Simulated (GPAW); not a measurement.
MgO (Fm-3m), treated twice.

```xyz
2
Lattice="0.0000 2.0970 2.0970 2.0970 0.0000 2.0970 2.0970 2.0970 0.0000" Properties=species:S:1:pos:R:3 pbc="T T T"
Mg    0.0000    0.0000    0.0000
O     2.0970    2.0970    2.0970
```

The cell and positions are those that the Materials Project relaxed with its own functionals (PBE, PBE+U or r2SCAN), kept fixed.

The first (GPAW, one-shot HSE06 on PBE, PAW, 8×8×8 mesh, static) moved the gap on the mesh from 4.89 eV to 6.64 eV.

**Question.** What gap does the second give (GPAW, one-shot Hartree-Fock on PBE, PAW, 8×8×8 mesh, static)?

15.05 eV, that is +8.41 eV from the first. Without screening, exchange opens the gap far too much.

Measured cost of this study's runs, whether or not they are used above (GPAW, MgO, 2 atoms, cutoff 600 eV), all on 8 MPI ranks of Intel Xeon Platinum 8259CL at 2.50GHz (Skylake/Cascade Lake), shared host:

| run | level | k-mesh | wall time |
| --- | --- | --- | --- |
| SCF | PBE | 10×10×10 | 9 s |
| hybrid levels | HSE06 on PBE | 8×8×8 | 6.7 s |
| hybrid levels | Hartree-Fock on PBE | 8×8×8 | 6.1 s |

Each time is that of one step. Some steps read the files of earlier runs, which need not all be listed here.

[Paths, hosts, dates, memory and timing lines, banners, echoed tables and standing remarks are left out of the program output.]

[Logs are printed without paths, hosts, clocks, repeated set-up lines and the standing remarks that a program may print on its own settings, such as how far it seeks lower states.]

[Runs of the session that timed out or met a known fault of the program may be left out.]

[Hosts, paths, dates, database ids (printed as entryN), source tags and the programs' standing remarks are cut or masked in the printed files.]
